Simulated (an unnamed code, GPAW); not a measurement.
**CrTeSe (model structure) sheet: optical absorption**

A sheet has no bulk dielectric constant, so the results for CrTeSe (model structure) are given per area. The structure is a model built here, which may or may not match a known phase. The cell is first relaxed with the unnamed code.

Main program and level: GPAW 26.7.0; DFT, LDA, plane-wave PAW (GPAW data sets), scalar-relativistic, RPA, optical limit.

Most raw output is cut from this account.

### 1. The starting structure

The cell holds 3 atoms: 1 Te, 1 Se and 1 Cr. Its edges and angles: a = 3.712 Å, b = 3.712 Å, c = 29.707 Å, α = 90.0°, β = 90.0°, γ = 120.0°. The Te of the upper face replaced by Se in a single layer of CrTe2. Vacuum lies along c. The height across the vacuum is the one that the program set for its solve, not the one typed.

### 2. Relaxation

Spectra hang on bond lengths, so the cell is first brought to its minimum.

This step: DFT, LDA, plane-wave PAW, default files, scalar-relativistic, relaxation (unnamed code).

File input.yaml:

```yaml
crystal:
  lattice:
    - [3.7124528293, 2.9e-09, 0.0]
    - [-1.8562264172, 3.2150784591, 0.0]
    - [0.0, 0.0, 19.07343433]
  atoms:
    - { symbol: Te, position: [0.0, 0.0, 0.42257662] }
    - { symbol: Se, position: [0.6666666667, 0.3333333333, 0.57742338] }
    - { symbol: Cr, position: [0.3333333333, 0.6666666667, 0.5], spin: 3.0 }
  periodic: [true, true, false]
magnetization:
  spin_polarized: true
kpoints:
  mp_grid: { grid: [7, 7, 1] }
scf:
  occupations: { method: fermi_dirac, width: 0.05 }
hamiltonian:
  xc: lda
output:
  forces: true
  stress: true
relax:
  f_tol: 0.02
  max_steps: 50
  cell: {}
```

Run with:

```sh
$ dft run input.yaml --threads 1 --pin off --max-ram 4096MiB --backend cpu --events-out ev --progress --plain --runs-dir out
```

It took 2.1 min on 1 thread of Arm Neoverse V1, shared host; peak memory 0.57 GiB.

With the open boundary the program solves in a cell lengthened to 29.7 Å along the normal; volumes below are of that cell.

Step by step:

| step | energy less that of the first step (eV) | largest force component (eV/Å) | volume (Å³) |
| --- | --- | --- | --- |
| 1 | 0.0000 | 1.9016 | 354.58 |
| 2 | -0.4694 | 0.2505 | 326.09 |
| 3 | -0.4982 | 0.4053 | 307.63 |
| 4 | -0.5053 | 0.0734 | 309.25 |
| 5 | -0.5055 | 0.0251 | 309.47 |
| 6 | -0.5056 | 0.0006 | 309.66 |
| 7* | -0.5035 | 0.0007 | 309.66 |

Relaxation steps marked * repeat the geometry before them on a plane-wave basis chosen anew for their cell, so energy and pressure can jump there.

Forces are held to the 6 operations that the run works with; a distortion that breaks them can't arise in this run.

| cell as run | before | after | change |
| --- | --- | --- | --- |
| a (Å) | 3.712 | 3.469 | -6.5 % |
| b (Å) | 3.712 | 3.469 | -6.5 % |

The atoms that moved most (Å, along periodic axes as changes of fractional coordinates times the final cell, across vacuum about the mean position):

| atom | dx | dy | dz | length |
| --- | --- | --- | --- | --- |
| Cr3 | 0.000 | 0.000 | 0.161 | 0.161 |
| Te1 | 0.000 | 0.000 | -0.149 | 0.149 |
| Se2 | 0.000 | 0.000 | -0.013 | 0.013 |

Final coordinates:

```xyz
3
Lattice="3.4694 0.0000 0.0000 -1.7347 3.0046 0.0000 0.0000 0.0000 29.7069" Properties=species:S:1:pos:R:3
Te    0.0000    0.0000    7.9113
Se    1.7347    1.0015   11.0007
Cr    0.0000    2.0030    9.6981
```

The relaxation ends with a largest force component of 7.2e-4 eV/Å.

### 3. Ground state

First the ground state: is it a metal or has it a gap?

This step: DFT, LDA, plane-wave PAW (GPAW data sets), scalar-relativistic, ground state (GPAW 26.7.0).

The cell differs from the one that the last finished run ended in (c 29.707 → 19.073 Å).

File gs.py:

```python
from ase import Atoms
from ase.dft.bandgap import bandgap
from gpaw import GPAW, PW, FermiDirac

atoms = Atoms(['Te', 'Se', 'Cr'],
              cell=[[3.469364472114, 0.000000002707, 0.000000000000],
                    [-1.734682238401, 3.004557766484, 0.000000000000],
                    [0.000000000000, 0.000000000000, 19.073434330000]],
              scaled_positions=[[0.000000000000, 1.000000000000, 0.419013864600],
                                [0.666666666667, 0.333333333333, 0.580986135400],
                                [0.333333333333, 0.666666666667, 0.512692223900]],
              pbc=[True, True, False])
atoms.set_initial_magnetic_moments([0.0, 0.0, 3.0])
atoms.calc = GPAW(mode=PW(500), xc='LDA', kpts={'size': (7, 7, 1), 'gamma': True},
                  occupations=FermiDirac(0.05), maxiter=150, txt='gs.txt')
print('energy (eV)', atoms.get_potential_energy())
print('Fermi level (eV)', atoms.calc.get_fermi_level())
print('valence electrons', atoms.calc.get_number_of_electrons())
print('gap (eV)', bandgap(atoms.calc, output=None)[0])
print('direct gap (eV)', bandgap(atoms.calc, direct=True, output=None)[0])
print('moments', atoms.get_magnetic_moments().round(3).tolist())
atoms.calc.write('gs.gpw')
```

Run with:

```sh
$ OMP_NUM_THREADS=1 python gs.py
```

Read-outs, printed or worked out from the files:

```
energy       : -19.13 eV
Fermi energy : -1.261 eV
electrons    : 18
site moments : -0.1, -0.067, 2.314 μB
```

There are states at the Fermi level within the smearing, so the occupations stay smeared and the carriers get a Drude term.

### 4. Bands for the response

The response needs many more empty bands than the density does.

This step: DFT, LDA, plane-wave PAW (GPAW data sets), scalar-relativistic, bands at fixed density (GPAW 26.7.0).

File nscf.py:

```python
from ase.dft.bandgap import bandgap
from gpaw import GPAW, FermiDirac

calc = GPAW('gs.gpw').fixed_density(kpts={'size': (30, 30, 1), 'gamma': True}, nbands=50, convergence={'bands': 44},
                                    occupations=FermiDirac(0.05), txt='nscf.txt')
print('gap (eV)', bandgap(calc, output=None)[0])
print('direct gap (eV)', bandgap(calc, direct=True, output=None)[0])
print('top band over the Fermi level (eV)', min(calc.get_eigenvalues(kpt=k)[43] for k in range(len(calc.get_ibz_k_points()))) - calc.get_fermi_level())
calc.write('full.gpw', mode='all')
```

Run with:

```sh
$ OMP_NUM_THREADS=1 python nscf.py
```

### 5. Dielectric function, RPA

Local fields let the induced charge screen the field inside the cell, which as a rule lowers ε, most along directions where the density is uneven.

This step: DFT, LDA, plane-wave PAW (GPAW data sets), scalar-relativistic, RPA, optical limit (GPAW 26.7.0).

File df.py:

```python
from gpaw.response.df import DielectricFunction

df = DielectricFunction('full.gpw', frequencies={'type': 'nonlinear', 'domega0': 0.03, 'omega2': 8},
                        ecut=50,
                        eta=0.15,
                        nbands=44,
                        truncation='2D',
                        rate=0.03,
                        txt='df.txt')
for direction in ['x', 'z']:
    df.get_polarizability(xc='RPA', direction=direction, filename=f'df_{direction}.csv')
```

Run with:

```sh
$ OMP_NUM_THREADS=1 python df.py
```

Read-outs, printed or worked out from the files:

```
strongest absorbance peak : 9.756 eV
peak absorbance           : 13.72 %
```

The absorbance of the free sheet, E ∥ x has structure finer than the step of the table below, so its rows give means over 0.5 eV, whole bins alone (the curve runs from 0.305 to 15.9 eV). Peaks (eV: height): 2.39: 10.6, 4.38: 10.1, 7.61: 10.6, 9.75: 13.7, 13.69: 12.4.

Absorbance of the free sheet, E ∥ x against photon energy; means over each step:

| photon energy (eV) | absorbance of the free sheet, E ∥ x (%) |
| --- | --- |
| 1.0 | 6.95 |
| 1.5 | 8.53 |
| 2.0 | 8.38 |
| 2.5 | 10.2 |
| 3.0 | 9.43 |
| 3.5 | 8.89 |
| 4.0 | 8.77 |
| 4.5 | 9.48 |
| 5.0 | 7.90 |
| 5.5 | 7.34 |
| 6.0 | 6.18 |
| 6.5 | 6.72 |
| 7.0 | 9.52 |
| 7.5 | 10.5 |
| 8.0 | 9.14 |
| 8.5 | 9.86 |
| 9.0 | 12.1 |
| 9.5 | 13.6 |
| 10.0 | 13.2 |
| 10.5 | 11.4 |
| 11.0 | 9.68 |
| 11.5 | 8.94 |
| 12.0 | 9.85 |
| 12.5 | 9.90 |
| 13.0 | 11.1 |
| 13.5 | 12.1 |
| 14.0 | 11.5 |
| 14.5 | 9.81 |
| 15.0 | 9.52 |
| 15.5 | 8.78 |

The Im polarisability per area has structure finer than the step of the table below, so its rows give means over 0.5 eV, whole bins alone (the curve runs from 0.305 to 15.9 eV). Peaks (eV: height): E ∥ x 1.08: 13.0; E ∥ z 10.10: 1.69, 14.04: 1.66.

Im polarisability per area against photon energy; means over each step:

| photon energy (eV) | E ∥ x (Å) | E ∥ z (Å) |
| --- | --- | --- |
| 1.0 | 11.6 | 0.0144 |
| 1.5 | 9.88 | 0.0295 |
| 2.0 | 7.21 | 0.0367 |
| 2.5 | 7.17 | 0.0492 |
| 3.0 | 5.48 | 0.0526 |
| 3.5 | 4.39 | 0.0449 |
| 4.0 | 3.79 | 0.0443 |
| 4.5 | 3.67 | 0.0580 |
| 5.0 | 2.70 | 0.0844 |
| 5.5 | 2.27 | 0.102 |
| 6.0 | 1.73 | 0.146 |
| 6.5 | 1.74 | 0.213 |
| 7.0 | 2.37 | 0.255 |
| 7.5 | 2.46 | 0.333 |
| 8.0 | 1.98 | 0.447 |
| 8.5 | 2.03 | 0.491 |
| 9.0 | 2.41 | 0.846 |
| 9.5 | 2.62 | 1.32 |
| 10.0 | 2.40 | 1.63 |
| 10.5 | 1.93 | 1.60 |
| 11.0 | 1.54 | 1.47 |
| 11.5 | 1.34 | 1.46 |
| 12.0 | 1.43 | 1.38 |
| 12.5 | 1.39 | 1.38 |
| 13.0 | 1.52 | 1.24 |
| 13.5 | 1.62 | 1.45 |
| 14.0 | 1.47 | 1.61 |
| 14.5 | 1.19 | 1.33 |
| 15.0 | 1.11 | 1.01 |
| 15.5 | 0.980 | 0.875 |

Re polarisability per area against photon energy:

| photon energy (eV) | E ∥ x (Å) | E ∥ z (Å) |
| --- | --- | --- |
| 0.5 | -9.82 | 0.909 |
| 1.0 | 4.28 | 0.923 |
| 1.5 | 0.625 | 0.924 |
| 2.0 | 1.10 | 0.934 |
| 2.5 | -0.312 | 0.940 |
| 3.0 | -0.498 | 0.946 |
| 3.5 | -0.552 | 0.959 |
| 4.0 | -0.522 | 0.993 |
| 4.5 | -0.943 | 1.04 |
| 5.0 | -0.826 | 1.08 |
| 5.5 | -0.641 | 1.13 |
| 6.0 | -0.322 | 1.20 |
| 6.5 | 0.508 | 1.25 |
| 7.0 | 0.466 | 1.31 |
| 7.5 | 0.0116 | 1.36 |
| 8.0 | -0.178 | 1.44 |
| 8.5 | 0.311 | 1.56 |
| 9.0 | 0.169 | 1.81 |
| 9.5 | -0.341 | 1.68 |
| 10.0 | -0.830 | 1.25 |
| 10.5 | -1.04 | 0.942 |
| 11.0 | -0.946 | 0.606 |
| 11.5 | -0.729 | 0.583 |
| 12.0 | -0.567 | 0.543 |
| 12.5 | -0.645 | 0.239 |
| 13.0 | -0.530 | 0.399 |
| 13.5 | -0.735 | 0.369 |
| 14.0 | -1.08 | 0.0265 |
| 14.5 | -1.07 | -0.377 |
| 15.0 | -1.05 | -0.323 |
| 15.5 | -1.09 | -0.333 |

### 6. Results

```json
{"strongest absorbance peak": "9.76 eV", "peak absorbance": "13.7 %"}
```

At this level (LDA, RPA) the CrTeSe sheet is metallic or nearly so and absorbs 9.9 % of green light at normal incidence. In the base run the highest peak of the absorbance, the carriers’ rise at the lowest energies apart, is 13.7 % of normally incident light, at 9.76 eV (E ∥ x, up to 16 eV). The carriers' damping of 0.03 eV is typed, not computed; it shapes the response at the lowest energies. Spin-orbit coupling is left out although heavy atoms are present. The magnetic state comes from one start and need not be the lowest. The sum runs over mesh points, so small or evenly spaced maxima can still be ripples of the mesh. The curves end at 16 eV, about where the summed bands run out. GPAW gives the polarisability directly, with the Coulomb interaction cut off across the sheet. In this version of GPAW the matrix elements of the optical limit are incomplete, which can lower ε − 1 by up to a tenth where first-row anions or d states rule, and shift it by more in d metals. GPAW's carrier term has the form −ωp²/(ω + i·rate)², which damps like twice the rate and fails at low energy, so the curves leave the lowest energies out.

[Machine, clock and banner lines and Python warnings are left out of the logs.]

[Logs are printed without paths, hosts, clocks, repeated set-up lines and the standing remarks that a program may print on its own settings, such as how far it seeks lower states.]

[Hosts, paths, dates, database ids (printed as entryN), source tags and the programs' standing remarks are cut or masked in the printed files.]
